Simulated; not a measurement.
# SrN2 (I4/mmm) as a reference phase

A reference phase for chemical potentials: SrN2 (I4/mmm).

Method: plane-wave PAW DFT, PBEsol; relaxation of a reference phase for chemical potentials; PAW set soft_1.

## Step 1: The structure

The structure is tetragonal, space group I4/mmm (No. 139). Conventional cell: a = 3.811 Å, b = 3.811 Å, c = 6.290 Å, α = 90.00°, β = 90.00°, γ = 90.00°. Sr has 10 N at 2.52 to 2.77 Å nearest. Nearest to N lie 1 N at 1.25 Å and 5 Sr at 2.52 to 2.77 Å. Farther neighbours and most contacts between anions are not listed.

## Step 2: Reference phase

Cell and atoms are relaxed together, until forces and stress fall under their thresholds.

File pbesol/input.yaml:

```yaml
crystal:
  lattice:
    - [-1.9055203, 1.9055203, 3.1450338]
    - [1.9055203, -1.9055203, 3.1450338]
    - [1.9055203, 1.9055203, -3.1450338]
  atoms:
    - { symbol: Sr, position: [0.0, 0.0, 0.0] }
    - { symbol: "N", position: [0.59929214, 0.59929214, 0.0] }
    - { symbol: "N", position: [0.40070786, 0.40070786, 0.0] }
basis:
  ecutwfc: 420
  xc_grid: 2
hamiltonian:
  xc: pbesol
  pseudopotentials: { kind: paw, paw: { folder: soft_1 }, xc_functional: pbe }
kpoints:
  mp_grid: { grid: [14, 14, 14] }
scf:
  occupations: { method: fermi_dirac, width: 0.05 }
  max_iter: 150
output:
  forces: true
  stress: true
relax:
  f_tol: 0.01
  max_steps: 60
  cell: {}
checkpoint:
  write: "../pbesol.run"
  compress: false
  write_wavefunctions: false
  write_every: 100000
```

Command:

```console
$ dft run input.yaml --threads 4 --pin off --max-ram 6594MiB --backend cpu --events-out ev --progress --plain --runs-dir out
```

Numbers of over 12 decimals in the logs are rounded to 6 here.

What it wrote:

```text
[... repeated set-up lines and file paths are left out, and long positions are rounded to six places ...]
Engine: dft, aarch64-unknown-linux-gnu
Pseudopotentials: kind: paw
Pseudopotential: Sr, paw, valence charge 10, recommended cutoff 420 eV (normal), soft_1/Sr.paw
Pseudopotential: N, paw, valence charge 5, recommended cutoff 420 eV (normal), soft_1/N.paw
Functional definition: PBEsol
  exchange = pbesol_x
  correlation = pbesol_c
Crystal: 3 atoms, lattice volume = 45.679 Å³
Basis set: ecut = 420 eV, 895 PW (Γ), exchange–correlation on 60×60×60 points (8 copies of the dense FFT grid, shifted against one another)
Bands: 14, of which v1, the nominal top of the filled ones, is band 10 counted from 1 (9 counted from 0)
Symmetry: 16 space group operations
Space group: I4/mmm (ITA 139), of the structure as read, at distance tolerance 3.6e-5 Å
k-points: 244 of 2744
Non-local potential: Sr, projectors of the file, l = 0: 3, l = 1: 2, l = 2: 2
Non-local potential: N, projectors of the file, l = 0: 2, l = 1: 2, l = 2: 1
PAW form: soft (Blöchl's): semilocal exchange-correlation on the pseudo side does not see the compensation charge
PAW frozen core: Sr, regenerated for the run's functional, and the local potential with it (the file was generated under x = pbe(κ = 0.804, μ = 0.219515), c = pbe(β = 0.066725))
PAW frozen core: N, regenerated for the run's functional, and the local potential with it (the file was generated under x = pbe(κ = 0.804, μ = 0.219515), c = pbe(β = 0.066725))
PAW one-centre angular grid: Sr, 110 points (default); XC on 64 Gauss nodes
PAW one-centre angular grid: N, 110 points (default); XC on 64 Gauss nodes
Initial density: superposition of atomic densities (chi_scale 0.1, normalization cell, long waves kept (reshape's long-wave potential 0.00 eV rms))
Initial wavefunctions: pseudopotential atomic-orbital guess
Functional: x = pbesol(κ = 0.804, μ = 0.123457), c = pbesol(β = 0.046)
SCF iter   1: F=—  HF=-4251.726817 eV  |F-HF|=—  |Δ(HF+E_count)|=         —  Δρ=6.37e-2  dr2=2.11e0  ethr=3.10e-3  ⟨swp⟩=7.2  Hψ=26156  notcnv=0
preconditioner: auto → Kerker (q_TF=auto, 2.377 Å⁻¹)  [metal: Δε(μ)=0.006 eV  Ē_g=15.182 eV  σ=0.050 eV  W_gap=0.03  n_scr=14 (ndim 8)  ℏωp=23.3 eV  f_vac=0.000  D(μ)=1.38/eV (n_scr^D=14)]
SCF iter   2: F=—  HF=-4251.234064 eV  |F-HF|=—  |Δ(HF+E_count)|=   4.93e-1  Δρ=3.10e-2  dr2=5.72e-1  ethr=3.10e-3  ⟨swp⟩=3.1  Hψ=7946  notcnv=0
SCF iter   3: F=—  HF=-4251.045264 eV  |F-HF|=—  |Δ(HF+E_count)|=   1.89e-1  Δρ=8.36e-3  dr2=4.71e-2  ethr=2.86e-3  ⟨swp⟩=2.3  Hψ=6327  notcnv=0
SCF iter   4: F=—  HF=-4251.039148 eV  |F-HF|=—  |Δ(HF+E_count)|=   6.12e-3  Δρ=3.23e-3  dr2=4.15e-3  ethr=2.35e-4  ⟨swp⟩=2.9  Hψ=7989  notcnv=0  defer=1
SCF iter   5: F=—  HF=-4251.040399 eV  |F-HF|=—  |Δ(HF+E_count)|=   1.25e-3  Δρ=5.45e-4  dr2=1.34e-4  ethr=2.08e-5  ⟨swp⟩=2.9  Hψ=6348  notcnv=0
SCF iter   6: F=—  HF=-4251.040518 eV  |F-HF|=—  |Δ(HF+E_count)|=   1.19e-4  Δρ=1.32e-4  dr2=7.79e-6  ethr=6.71e-7  ⟨swp⟩=2.4  Hψ=4945  notcnv=0
SCF iter   7: F=—  HF=-4251.040528 eV  |F-HF|=—  |Δ(HF+E_count)|=   9.78e-6  Δρ=2.74e-5  dr2=3.67e-7  ethr=3.90e-8  ⟨swp⟩=2.2  Hψ=5575  notcnv=0
SCF iter   8: F=-4251.040528 eV  HF=-4251.040528 eV  |F-HF|=3.95e-9  |Δ(HF+E_count)|=   2.08e-7  Δρ=4.90e-6  dr2=6.82e-9  ethr=5.00e-10  ⟨swp⟩=5.7  Hψ=14186  notcnv=0
SCF 1 converged in 8 iterations: F = -4251.040528 eV  dr2 = 6.82e-9
  greatest PAW one-centre occupation: 0.986 electrons in one spin orbital (limit 2), on the Sr atom at site 0 (counted from 0), in its partial waves of l = 0
relax step   1: F+E_penalty+E_count = -4251.04052827 eV  Δ(F+E_penalty+E_count) = +0.000e0 eV  max|allowed force component| = 1.661e-1 eV/Å  Δτ_max = 0.0000 Å  P = -2.836 GPa  Ω = 45.679 Å³  (8 SCF iters, dr2 threshold 1.00e-7 eV, accepted)
[... the SCF cycles and remarks between the steps are left out from here to the last step ...]
relax step   2: F+E_penalty+E_count = -4251.04626742 eV  Δ(F+E_penalty+E_count) = -5.739e-3 eV  max|allowed force component| = 1.908e-1 eV/Å  Δτ_max = 0.0116 Å  P = +2.522 GPa  Ω = 42.830 Å³  energy of the carried Pulay correction = +4.288e-3 eV  (6 SCF iters, dr2 threshold 3.00e-7 eV, accepted)
relax step   3: F+E_penalty+E_count = -4251.05554311 eV  Δ(F+E_penalty+E_count) = -9.276e-3 eV  max|allowed force component| = 5.219e-2 eV/Å  Δτ_max = 0.0067 Å  P = -0.222 GPa  Ω = 44.262 Å³  energy of the carried Pulay correction = +2.098e-3 eV  (5 SCF iters, dr2 threshold 3.00e-7 eV, accepted)
relax step   4: F+E_penalty+E_count = -4251.05570893 eV  Δ(F+E_penalty+E_count) = -1.658e-4 eV  max|allowed force component| = 1.996e-2 eV/Å  Δτ_max = 0.0001 Å  P = -0.039 GPa  Ω = 44.195 Å³  energy of the carried Pulay correction = +2.199e-3 eV  (3 SCF iters, dr2 threshold 3.00e-7 eV, accepted)
relax step   5: F+E_penalty+E_count = -4251.05571996 eV  Δ(F+E_penalty+E_count) = -1.104e-5 eV  max|allowed force component| = 1.940e-4 eV/Å  Δτ_max = 0.0001 Å  P = +0.002 GPa  Ω = 44.191 Å³  energy of the carried Pulay correction = +2.206e-3 eV  (4 SCF iters, dr2 threshold 3.82e-8 eV, accepted)
relax step   6: F+E_penalty+E_count = -4251.05388969 eV  Δ(F+E_penalty+E_count) = +1.830e-3 eV  max|allowed force component| = 5.440e-4 eV/Å  Δτ_max = 0.0000 Å  P = -0.074 GPa  Ω = 44.191 Å³  stress off target by 9.59e-2 GPa  SCF on the basis re-selected at this cell (its energy is not comparable with the rows above)  (5 SCF iters)
relax step   7: F+E_penalty+E_count = -4251.05395577 eV  Δ(F+E_penalty+E_count) = -6.608e-5 eV  max|allowed force component| = 3.455e-4 eV/Å  Δτ_max = 0.0002 Å  P = -0.003 GPa  Ω = 44.153 Å³  energy of the carried Pulay correction = +5.696e-5 eV  (3 SCF iters, dr2 threshold 2.30e-8 eV, accepted)
relax step   8: F+E_penalty+E_count = -4251.05395904 eV  Δ(F+E_penalty+E_count) = -3.272e-6 eV  max|allowed force component| = 7.845e-5 eV/Å  Δτ_max = 0.0000 Å  P = -0.000 GPa  Ω = 44.151 Å³  energy of the carried Pulay correction = +6.019e-5 eV  (4 SCF iters, accepted)
iter 1 solved again at ethr=2.69e-6 eV; its pass at ethr=3.10e-3 eV (dr2=5.37e-4 eV) is discarded
SCF iter   1: F=—  HF=-4251.053903 eV  |F-HF|=—  |Δ(HF+E_count)|=         —  Δρ=4.32e-6  dr2=2.78e-9  ethr=2.69e-6  ⟨swp⟩=3.2  Hψ=34688  notcnv=0
eigensolver tolerance schedule: the retry pair's looser diagonalisation over-reported the residual by 193131.36 of it (diagonalisation noise at an unbounded share of the residual, at the tolerance the schedule requests for it); [...]
SCF iter   2: F=—  HF=-4251.053904 eV  |F-HF|=—  |Δ(HF+E_count)|=   1.70e-6  Δρ=2.06e-6  dr2=5.49e-10  ethr=1.39e-11  ⟨swp⟩=5.2  Hψ=11432  notcnv=0
SCF iter   3: F=—  HF=-4251.053904 eV  |F-HF|=—  |Δ(HF+E_count)|=  1.02e-10  Δρ=1.31e-6  dr2=2.21e-10  ethr=2.75e-12  ⟨swp⟩=1.1  Hψ=3523  notcnv=0
SCF iter   4: F=-4251.053904 eV  HF=-4251.053904 eV  |F-HF|=9.09e-13  |Δ(HF+E_count)|=  8.82e-11  Δρ=7.86e-8  dr2=1.14e-12  ethr=1.00e-12  ⟨swp⟩=5.8  Hψ=19579  notcnv=0
SCF 9 converged in 4 iterations: F = -4251.053904 eV  dr2 = 1.14e-12
relax step   9: F+E_penalty+E_count = -4251.05390431 eV  Δ(F+E_penalty+E_count) = +5.474e-5 eV  max|allowed force component| = 5.640e-5 eV/Å  Δτ_max = 0.0000 Å  P = -0.001 GPa  Ω = 44.151 Å³  stress off target by 2.01e-3 GPa  SCF on the basis re-selected at this cell (its energy is not comparable with the rows above)  (4 SCF iters)
basis re-selected at this cell: Δ(F+E_penalty+E_count) = +5.474e-5 eV, ΔP = -0.001 GPa vs the last step (what re-selecting the basis moved, of the pressure what is left beyond the Pulay correction that the steps carried, after the strain that the cell walked [...]
SCF converged after 4 iterations
Free energy (F): -4251.053904 eV
Harris-Foulkes:  -4251.053904 eV  (|F-HF|=9.09e-13)
Internal energy: -4251.041873 eV  (E = F + TS)
E sigma→0 (E₀):  -4251.047888 eV
Entropy (-TS):   -0.012032 eV (-4.011 meV/atom)
Fermi energy:    9.870036 eV
--- Per-component energies (eV) ---
  E_band       = -81.979898
  E_kinetic    = 488.803503
  E_local      = -1002.938137  (includes V_loc(G=0)·N_el)
  E_nonlocal   = 305.641822
  E_hartree    = 256.866718
  E_xc         = -290.711358
  E_vxc        = -304.171371  (∫ρ·V_xc dr)
  E_paw        = -2885.915329  (= ΣΔE_a)
  E_vpaw       = -83.050825  (= ΣTr[D̂ρ^β])
  E_aug_tail   = 0.001671  (compensation charges beyond the density's cutoff)
  E_ewald      = -1122.981307
  E_core_change = 0.190546  (= ΣΔE_core)
  E_smearing   = -0.012032  (= −TS)
  E_closure    = 0.000000  (closes the sum)
  Σ components = -4251.053904   (vs F -4251.053904, Δ=0.00e0)
--- Forces (eV/Å), atoms counted from 1 ---
  atom   1  Sr    -0.00000000     0.00000000    -0.00000000
  atom   2  N     -0.00000000     0.00000000    -0.00005640
  atom   3  N      0.00000000     0.00000000     0.00005640
  max |Σ_I F_I| component: 6.94e-18 eV/Å
--- Stress (GPa, compression-positive) ---
       -0.002008      -0.000000      -0.000000
       -0.000000      -0.002008      -0.000000
        0.000000       0.000000      -0.000328
  P = ⅓ Tr σ = -0.0014 GPa (-0.014 kbar)
--- Relaxed structure (7 steps of the walk, 7 accepted, 2 SCFs on fresh bases) ---
  F+E_penalty+E_count = -4251.05390431 eV   max|allowed force component| = 5.640e-5 eV/Å   (the final SCF, on the basis selected at the relaxed cell)
  cell:  # Å, volume = 44.1509 Å³
    - [-1.884750, 1.884750, 3.107220]
    - [1.884750, -1.884750, 3.107220]
    - [1.884750, 1.884750, -3.107220]
  atoms:
    - { symbol: Sr, position: [3.1887956483936413e-19, 3.188795648393634e-19, 0] }
    - { symbol: N, position: [0.600114, 0.600114, 0] }
    - { symbol: N, position: [0.399886, 0.399886, 0] }
```

It took 14 s on 4 threads of Arm Neoverse V2, shared host; peak memory 0.45 GiB.

Step by step:

| step | energy less that of the first step (eV) | largest force component (eV/Å) | pressure (GPa) | volume (Å³) |
| --- | --- | --- | --- | --- |
| 1 | 0.0000 | 0.1661 | -2.84 | 45.68 |
| 2 | -0.0057 | 0.1908 | 2.52 | 42.83 |
| 3 | -0.0150 | 0.0522 | -0.22 | 44.26 |
| 4 | -0.0152 | 0.0200 | -0.04 | 44.20 |
| 5 | -0.0152 | 0.0002 | 0.00 | 44.19 |
| 6 | -0.0134 | 0.0005 | -0.07 | 44.19 |
| 7 | -0.0134 | 0.0003 | 0.00 | 44.15 |
| 8 | -0.0134 | 0.0001 | 0.00 | 44.15 |
| 9* | -0.0134 | 0.0001 | 0.00 | 44.15 |

Relaxation steps marked * repeat the geometry before them on a plane-wave basis chosen anew for their cell, so energy and pressure can jump there. The log counts 2 steps on a newly chosen plane-wave basis, not all of them marked here; energy and pressure can jump at such steps.

Forces are held to the 16 operations that the run works with; a distortion that breaks them can't arise in this run.

```
conventional cell, symmetrised  before  after  change
                         a (Å)   3.811  3.770  -1.1 %
                         b (Å)   3.811  3.770  -1.1 %
                         c (Å)   6.290  6.214  -1.2 %
              volume (Å³/atom)   15.23  14.72  -3.3 %
```

Final coordinates:

```xyz
3
Lattice="-1.8848 1.8848 3.1072 1.8848 -1.8848 3.1072 1.8848 1.8848 -3.1072" Properties=species:S:1:pos:R:3 pbc="T T T"
Sr    0.0000    0.0000    0.0000
N     0.0000    0.0000    3.7294
N     0.0000    0.0000    2.4851
```

Numbers from this step:

| Item | Value |
| --- | --- |
| energy per atom on the program's zero | -1417.0160 eV |

The relaxation ends with a largest force component of 5.6e-5 eV/Å and a pressure of 0.00 GPa.

## Step 3: What came out

```
formation energy from Sr (fcc) and N (N2 molecule) : -0.620 eV/atom
volume per atom, start and end                     : 15.23 and 14.72 Å³
cell vectors at the end, lengths                   : 4.094, 4.094, 4.094 Å
```

The cell shrank by 3.3 % in volume. First to last step the energy falls by 0.013 eV, across changes of basis; the largest move, 0.005 Å, is that of N2 and 1 other atom alike. The energy per atom is on the program's own zero and has a meaning only in differences between runs alike.

[Logs are printed without paths, hosts, clocks, repeated set-up lines and the standing remarks that a program may print on its own settings, such as how far it seeks lower states.]

[Elemental Th, Pa, Ac and Ra were run at their measured lattice, without relaxation.]

[Hosts, paths, dates, database ids (printed as entryN), source tags and the programs' standing remarks are cut or masked in the printed files.]
